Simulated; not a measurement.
**Vibrations at H_i in BP (F-43m)**

Aim: the vibrational modes that H_i brings to BP (F-43m) at charge −1. Model: a cell of 54 host atoms with 1 H put in, relaxed beforehand.

Method: plane-wave PAW DFT, PBE; finite-displacement force constants among the atoms nearest to a defect, the others at rest; PAW set soft_1.

**1. Set-up**

The cell holds 55 atoms: 27 B, 27 P and 1 H. Cell: a = 9.648 Å, b = 9.648 Å, c = 9.648 Å, α = 60.0°, β = 60.0°, γ = 60.0°. It derives from BP (space group F-43m). Nearest the centre at fractional (0.292, 0.625, 0.625): H55 at 0.07 Å, B35 at 1.27 Å, P10 at 1.64 Å, P28 at 2.51 Å, P16 at 2.52 Å, P12 at 2.52 Å, B33 at 2.55 Å, B29 at 2.55 Å. The cell carries charge −1.

The cell's shortest repeat is 9.6 Å.

**2. Vibrational modes, charge −1**

Forces under small displacements give the force constants. A mode that lives on the defect needs only the atoms around it, at up to six displacements each.

The 6 atoms nearest to the defect's light atom are displaced in turn, the others stay at rest.

File phon.qm1/input.yaml:

```yaml
crystal:
  lattice:
    - [0.0, 6.82214757, 6.82214757]
    - [6.82214757, 0.0, 6.82214757]
    - [6.82214757, 6.82214757, 0.0]
  atoms:
    - { symbol: B, position: [-0.00016725183, 0.00046545842, 0.00083564772] }
    - { symbol: P, position: [0.25045897805, 0.24988012403, 0.25026220623] }
    - { symbol: B, position: [-0.0002671944, 0.00035566003, 0.33408188878] }
    - { symbol: P, position: [0.24940339258, 0.24887890957, 0.58375240534] }
    - { symbol: B, position: [0.00111153722, -0.00057564838, 0.6675590473] }
    - { symbol: P, position: [0.24951605757, 0.25136136826, 0.91711037271] }
    - { symbol: B, position: [-0.00026727802, 0.33370504724, 0.00073482976] }
    - { symbol: P, position: [0.24939761428, 0.58336779692, 0.24926830075] }
    - { symbol: B, position: [-0.00013170426, 0.33383622149, 0.33421327425] }
    - { symbol: P, position: [0.22161267135, 0.5555907068, 0.55597971479] }
    - { symbol: B, position: [-0.00015021, 0.33382661768, 0.66727069942] }
    - { symbol: P, position: [0.25209442555, 0.586064761, 0.9195221951] }
    - { symbol: B, position: [0.00111405573, 0.66718155079, -0.00019513061] }
    - { symbol: P, position: [0.24951660352, 0.9167252374, 0.25173992791] }
    - { symbol: B, position: [-0.00015400449, 0.66689750529, 0.33420279595] }
    - { symbol: P, position: [0.25209412634, 0.91912799705, 0.58644538161] }
    - { symbol: B, position: [-0.00812237476, 0.66666625668, 0.66705357341] }
    - { symbol: P, position: [0.25043259858, 0.91645470731, 0.9168329848] }
    - { symbol: B, position: [0.33268845324, 0.00104220783, 0.0014173276] }
    - { symbol: P, position: [0.58319647899, 0.25007368871, 0.2504482906] }
    - { symbol: B, position: [0.33321065578, -0.00058062054, 0.33545921869] }
    - { symbol: P, position: [0.58275725868, 0.25135805106, 0.58386465471] }
    - { symbol: B, position: [0.33330055929, -8.39886e-06, 0.66764338366] }
    - { symbol: P, position: [0.58286405671, 0.25086239565, 0.9172108057] }
    - { symbol: B, position: [0.33321294355, 0.33508202353, -0.00019811977] }
    - { symbol: P, position: [0.58275445708, 0.58348625562, 0.25173655029] }
    - { symbol: B, position: [0.33292834603, 0.33381765048, 0.33420065465] }
    - { symbol: P, position: [0.58514797627, 0.58606051191, 0.58644200179] }
    - { symbol: B, position: [0.33269388154, 0.32585744725, 0.66705133729] }
    - { symbol: P, position: [0.58248283084, 0.58439904818, 0.91683346735] }
    - { symbol: B, position: [0.33329779106, 0.66726587568, 0.00037686769] }
    - { symbol: P, position: [0.58286273944, 0.9168310079, 0.25124010091] }
    - { symbol: B, position: [0.33268962601, 0.66666045706, 0.32624576498] }
    - { symbol: P, position: [0.58248711507, 0.91645580483, 0.58477167179] }
    - { symbol: B, position: [0.34497779696, 0.67895655039, 0.67935676665] }
    - { symbol: P, position: [0.58314148713, 0.91710889351, 0.91748581097] }
    - { symbol: B, position: [0.66647621996, 0.00043995933, 0.00081841748] }
    - { symbol: P, position: [0.91655401262, 0.25052285057, 0.25090238563] }
    - { symbol: B, position: [0.66649613046, 0.00046254513, 0.33417064247] }
    - { symbol: P, position: [0.9159106401, 0.24988528664, 0.58480294287] }
    - { symbol: B, position: [0.66707319747, 0.00103957174, 0.66703204602] }
    - { symbol: P, position: [0.9161065943, 0.250076282, 0.91753835604] }
    - { symbol: B, position: [0.66649565128, 0.33379905927, 0.00083543793] }
    - { symbol: P, position: [0.91590871007, 0.58442669709, 0.2502651141] }
    - { symbol: B, position: [0.66638710581, 0.33370178639, 0.33407981479] }
    - { symbol: P, position: [0.91489709786, 0.58337666453, 0.58375423358] }
    - { symbol: B, position: [0.66544888065, 0.33507820981, 0.66755810386] }
    - { symbol: P, position: [0.91739045682, 0.5834884711, 0.91711121925] }
    - { symbol: B, position: [0.66707252566, 0.66665634178, 0.0014168117] }
    - { symbol: P, position: [0.91610665311, 0.91716528996, 0.250447756] }
    - { symbol: B, position: [0.665447091, 0.66717729984, 0.33545782679] }
    - { symbol: P, position: [0.91739274966, 0.91672719938, 0.58386665992] }
    - { symbol: B, position: [0.66600842359, 0.66726791744, 0.66764569871] }
    - { symbol: P, position: [0.91689797256, 0.91683354958, 0.91721083007] }
    - { symbol: H, position: [0.29399920387, 0.62804536037, 0.6285027681] }
  host:
    repeats: [3, 3, 3]
    atoms:
      - { symbol: B, position: [0.0, 0.0, 0.0] }
      - { symbol: P, position: [0.75, 0.75, 0.75] }
total_charge: -1
basis:
  ecutwfc: 420
  xc_grid: 2
hamiltonian:
  xc: pbe
  pseudopotentials: { kind: paw, paw: { folder: soft_1 } }
kpoints:
  mp_grid: { grid: [1, 1, 1] }
scf:
  occupations: { method: fermi_dirac, width: 0.01 }
  max_iter: 60
output: {}
checkpoint:
  read: "../qm1.relax_smeared.run"
  write: "../phon.qm1.run"
  compress: false
  write_wavefunctions: false
  write_every: 100000
phonons:
  supercell: [1, 1, 1]
  displaced_sites: [9, 11, 15, 27, 34, 54]
```

The run is started by

```sh
$ dft run input.yaml --threads 4 --pin off --max-ram 7536MiB --backend cpu --events-out ev --progress --plain --runs-dir out
```

Numbers of over 12 decimals in the logs are rounded to 6 here.

Output:

```text
[... repeated set-up lines and file paths are left out, and long positions are rounded to six places ...]
Engine: dft, aarch64-unknown-linux-gnu
Pseudopotentials: kind: paw
Pseudopotential: B, paw, valence charge 3, recommended cutoff 420 eV (normal), soft_1/B.paw
Pseudopotential: P, paw, valence charge 5, recommended cutoff 420 eV (normal), soft_1/P.paw
Pseudopotential: H, paw, valence charge 1, recommended cutoff 420 eV (normal), soft_1/H.paw
Functional definition: PBE
  parameter kappa = 0.804
  parameter beta = 0.066725
  exchange = pbe_x(kappa = kappa, mu = beta*pi^2/3)
  correlation = pbe_c(beta = beta)
Crystal: 55 atoms, lattice volume = 635.029 Å³
Basis set: ecut = 420 eV, 12339 PW (Γ), exchange–correlation on 144×144×144 points (8 copies of the dense FFT grid, shifted against one another)
Bands: 164, of which v1, the nominal top of the filled ones, is band 109 counted from 1 (108 counted from 0)
Symmetry: 1 space group operations
k-points: 1
Non-local potential: B, projectors of the file, l = 0: 2, l = 1: 2, l = 2: 1
Non-local potential: P, projectors of the file, l = 0: 2, l = 1: 2, l = 2: 1
Non-local potential: H, projectors of the file, l = 0: 2, l = 1: 1
PAW form: soft (Blöchl's): semilocal exchange-correlation on the pseudo side does not see the compensation charge
PAW one-centre angular grid: B, 110 points (default); XC on 64 Gauss nodes
PAW one-centre angular grid: P, 110 points (default); XC on 64 Gauss nodes
PAW one-centre angular grid: H, 110 points (default); XC on 64 Gauss nodes
Initial density: read from a saved state, or passed on in memory by an earlier SCF of this step, an earlier step, the calling program or the single point that the run made first
Initial wavefunctions: those read from a saved state, or passed on in memory by an earlier step or the calling program
Functional: x = pbe(κ = 0.804, μ = 0.219515), c = pbe(β = 0.066725)
iter 1 solved again at ethr=5.95e-12 eV; its pass at ethr=3.10e-3 eV (dr2=1.30e-8 eV) is discarded
SCF iter   1: F=—  HF=-24623.632765 eV  |F-HF|=—  |Δ(HF+E_count)|=         —  Δρ=1.42e-6  dr2=1.30e-8  ethr=5.95e-12  ⟨swp⟩=2.0  Hψ=460  notcnv=0
preconditioner: auto → Resta (q_TF=auto, 2.283 Å⁻¹)  ε∞=5.5  [insulator: Δε(μ)=0.997 eV  Ē_g=10.254 eV  σ=0.010 eV  W_gap=1.00  n_scr=136 (ndim 8)  ℏωp=21.8 eV  f_vac=0.000  D(μ)=0.00/eV (n_scr^D=0)  ε∞_Penn≈5.5]
SCF iter   2: F=—  HF=-24623.632765 eV  |F-HF|=—  |Δ(HF+E_count)|=   2.48e-9  Δρ=8.64e-7  dr2=4.71e-9  ethr=5.95e-12  ⟨swp⟩=2.0  Hψ=165  notcnv=0
SCF iter   3: F=—  HF=-24623.632765 eV  |F-HF|=—  |Δ(HF+E_count)|=   2.60e-9  Δρ=1.94e-7  dr2=3.25e-10  ethr=2.16e-12  ⟨swp⟩=2.0  Hψ=259  notcnv=0
SCF iter   4: F=-24623.632765 eV  HF=-24623.632765 eV  |F-HF|=0.00e0  |Δ(HF+E_count)|=  2.04e-10  Δρ=4.05e-8  dr2=1.04e-11  ethr=1.00e-12  ⟨swp⟩=5.0  Hψ=519  notcnv=0
SCF 1 converged in 4 iterations: F = -24623.632765 eV  dr2 = 1.04e-11
[...]
SCF 2 converged in 7 iterations: F = -24623.632702 eV  dr2 = 3.96e-12
[...]
SCF 3 converged in 4 iterations: F = -24623.632701 eV  dr2 = 3.73e-12
[...]
SCF 4 converged in 7 iterations: F = -24623.632703 eV  dr2 = 3.55e-12
[...]
SCF 5 converged in 4 iterations: F = -24623.632701 eV  dr2 = 5.26e-12
[...]
SCF 6 converged in 7 iterations: F = -24623.632703 eV  dr2 = 3.94e-12
[...]
SCF 7 converged in 4 iterations: F = -24623.632701 eV  dr2 = 4.67e-12
[...]
SCF 8 converged in 7 iterations: F = -24623.632692 eV  dr2 = 3.13e-12
[...]
SCF 9 converged in 4 iterations: F = -24623.632692 eV  dr2 = 1.35e-12
[...]
SCF 10 converged in 7 iterations: F = -24623.632693 eV  dr2 = 3.18e-12
[...]
SCF 11 converged in 4 iterations: F = -24623.632691 eV  dr2 = 1.41e-12
[...]
SCF 12 converged in 7 iterations: F = -24623.632689 eV  dr2 = 3.59e-12
[...]
SCF 13 converged in 4 iterations: F = -24623.632695 eV  dr2 = 1.48e-12
[...]
SCF 14 converged in 7 iterations: F = -24623.632693 eV  dr2 = 3.13e-12
[...]
SCF 33 converged in 4 iterations: F = -24623.632694 eV  dr2 = 1.53e-12
[...]
SCF 34 converged in 7 iterations: F = -24623.632694 eV  dr2 = 3.11e-12
[...]
SCF 35 converged in 4 iterations: F = -24623.632691 eV  dr2 = 1.34e-12
[...]
SCF 36 converged in 7 iterations: F = -24623.632693 eV  dr2 = 3.12e-12
[...]
SCF 37 converged in 4 iterations: F = -24623.632691 eV  dr2 = 1.38e-12
SCF converged after 4 iterations
Free energy (F): -24623.632765 eV
Harris-Foulkes:  -24623.632765 eV  (|F-HF|=0.00e0)
Internal energy: -24623.632765 eV  (E = F + TS)
E sigma→0 (E₀):  -24623.632765 eV
Fermi energy:    10.024774 eV
--- Per-component energies (eV) ---
  E_band       = 624.049651
  E_kinetic    = 3351.367058
  E_local      = -1754.830663  (includes V_loc(G=0)·N_el)
  E_nonlocal   = 1067.662286
  E_hartree    = 501.318326
  E_xc         = -2911.967491
  E_vxc        = -2764.863487  (∫ρ·V_xc dr)
  E_paw        = -17182.171019  (= ΣΔE_a)
  E_vpaw       = -277.921239  (= ΣTr[D̂ρ^β])
  E_aug_tail   = -0.000940  (compensation charges beyond the density's cutoff)
  E_ewald      = -7695.010322
  E_smearing   = -0.000000  (= −TS)
  E_closure    = -0.000000  (closes the sum)
  E_deformation_potential = -16.169899  (in the stress; not in F)
  Σ components = -24623.632765   (vs F -24623.632765, Δ=0.00e0)
--- Forces (eV/Å), atoms counted from 1 ---
  atom   1  B      0.00062602     0.00008613    -0.00028784
  atom   2  P     -0.00030783     0.00014563     0.00008509
  [... 7 atoms left out ...]
  atom  10  P      0.00025308     0.00056011     0.00052824
  [... 1 atom left out ...]
  atom  12  P      0.00011028     0.00030824    -0.00113062
  [... 3 atoms left out ...]
  atom  16  P      0.00043982    -0.00099503     0.00051168
  atom  17  B      0.00049718    -0.00057528     0.00004042
  [... 8 atoms left out ...]
  atom  26  P      0.00005461     0.00042311    -0.00014083
  [... 1 atom left out ...]
  atom  28  P     -0.00086690     0.00053734     0.00041500
  atom  29  B     -0.00063772     0.00062202    -0.00011239
  [... 3 atoms left out ...]
  atom  33  B      0.00018567     0.00008063     0.00172246
  [... 1 atom left out ...]
  atom  35  B     -0.00141875    -0.00188194    -0.00096752
  [... 19 atoms left out ...]
  atom  55  H     -0.00121250    -0.00068249    -0.00012296
  max |Σ_I F_I| component: 9.62e-7 eV/Å
--- Band table (eV) ---
  k-point 0: bands = ["-6.2387", "-4.6001", "-4.3655", "-4.3265", [... 156 left out ...] "16.6545", "17.2118", "17.2374", "17.2374"]
--- Phonons: 36 displaced members + reference (amplitude 0.0025 Å, Σ member SCF iterations 198) ---
  symmetry images taken by strict's conditions (phonons.symmetry_images: auto; settled by no image being taken that strict refuses)
  force constants formed among 6 of 55 sites (P 9, P 11, P 15, P 27, B 34, H 54); the other 49 at rest. The modes move the named sites alone.
  the frequencies, the zero-point energy and the sums are of the block with the acoustic sum rule laid on its rows. Row sums over every site: 2.4e-4 eV/Å² at the most
  transpose residual: 9.3e-5 eV/Å²
  largest component of a force at the reference: 1.9e-3 eV/Å on a named site, 1.7e-3 eV/Å on a site at rest
  frequencies among the named sites at Γ of the cell (cm⁻¹): 196.60 303.75 303.76 410.50 421.07 421.10 431.20 448.48 448.49 468.82 483.64 483.64 676.87 703.43 703.53 887.58 887.64 2388.14
  unstable modes among the named sites: 0
  frequencies as built, with no sum rule (cm⁻¹): 196.60 303.75 303.76 410.50 421.07 421.10 431.20 448.48 448.49 468.82 483.64 483.65 676.87 703.41 703.51 887.58 887.64 2388.16
  zero-point energy: 0.686143 eV/cell   skipped modes (ω ≤ 0): 0
  not written: the harmonic force-constant file, the file of eigenvectors (these modes' are written with the force constants), the density of states and the dispersion, which are of every site
```

Run time: 69 s. Hardware: 4 threads of Arm Neoverse V2, shared host; peak memory 0.74 GiB.

The column dr2 measures how far the density is from self-consistency, as an energy; F and HF (Harris–Foulkes) agree once it is small.

Frequencies (cm⁻¹): 197, 304, 304, 410, 421, 421, 431, 448, 448, 469, 484, 484, 677, 703, 704, 888, 888, 2388.

The highest modes, neighbours within 0.3 cm⁻¹ together, with the atoms that hold the largest share of the mass-weighted motion:

| mode (cm⁻¹) | modes | mostly on | share |
| --- | --- | --- | --- |
| 2388 | 1 | H55 | 0.95 |
| 888 | 2 | B35 | 0.67 |
| 703 | 2 | H55 | 0.67 |
| 677 | 1 | B35 | 0.76 |
| 484 | 2 | P10 | 1.00 |
| 469 | 1 | 3 P atoms | 0.98 |
| 448 | 2 | 3 P atoms | 0.99 |
| 431 | 1 | 4 P atoms | 0.90 |

Displacements in the mode at 2388 cm⁻¹, the longest set to 1:

| atom | x | y | z |
| --- | --- | --- | --- |
| H55 | -0.58 | -0.58 | -0.58 |
| B35 | 0.04 | 0.04 | 0.04 |

The same force constants with one atom's mass changed (harmonic; one of equivalent atoms and modes; a selection: the three modes with most weight on each atom were tried, and rows pass where the shift fits the atom's share). 0.113 u is the muon, whose zero-point motion makes the harmonic value poor.

| atom | mass (u) | new mass (u) | mode (cm⁻¹) | with the new mass (cm⁻¹) | old over new |
| --- | --- | --- | --- | --- | --- |
| B35 | 10.810 | 10.013 | 888 | 911 | 0.974 |
| B35 | 10.810 | 10.013 | 677 | 697 | 0.971 |
| H55 | 1.008 | 0.113 | 2388 | 6967 | 0.343 |
| H55 | 1.008 | 2.014 | 2388 | 1735 | 1.377 |
| H55 | 1.008 | 2.014 | 704 | 554 | 1.271 |
| H55 | 1.008 | 3.016 | 2388 | 1459 | 1.637 |

**3. Outcome**

```json
{
  "atoms displaced": "6",
  "highest modes": "2388, 888 (2 modes), 703 (2 modes), 677 cm⁻¹",
  "highest mode lies on": "H55, share 0.95"
}
```

The highest mode among the displaced atoms lies at 2388 cm⁻¹, with a share of 0.95 on H55. More than 3 % above the host's highest zone-centre mode (804 cm⁻¹, from a linear-response run of the host's unit cell, which may be at another functional or a lower cutoff, so it is good to some per cent) lie 2388 cm⁻¹ (H55), 888 cm⁻¹ (2 modes, B35). A mode above the host's spectrum can't spread into the crystal, and holding atoms can only lower the highest mode, so that one is local unless the host has higher modes off the zone centre. In the relaxed cell the nearest neighbours of H55 are B35 at 1.20 Å, P10 at 1.71 Å and P12 at 2.47 Å. Whether the electrons beyond those of H⁺ bind to the hydrogen or fill the cell's lowest conduction state wasn't tested here; in the second case these are the modes of H⁺ beside free electrons. Deuterium moves the 2388 cm⁻¹ mode to 1735 cm⁻¹, a ratio of 1.377 against √2 = 1.414 for a hydrogen on a fixed wall. These values are harmonic: anharmonicity lowers a free stretch of hydrogen by some per cent, and for hydrogen in a short hydrogen bond or a bridge it is much larger. Limits: harmonic modes at zero temperature, the far atoms held, one cell of 55 atoms sampled at the zone centre, and PBE's own bond lengths, which move frequencies by a few per cent.

[Logs are printed without paths, hosts, clocks, repeated set-up lines and the standing remarks that a program may print on its own settings, such as how far it seeks lower states.]

[Hosts, paths, dates, database ids (printed as entryN), source tags and the programs' standing remarks are cut or masked in the printed files.]

[For some hosts the program warned that the k-mesh of the response run may be too coarse for force constants and the static dielectric constant; such warnings are not shown here.]
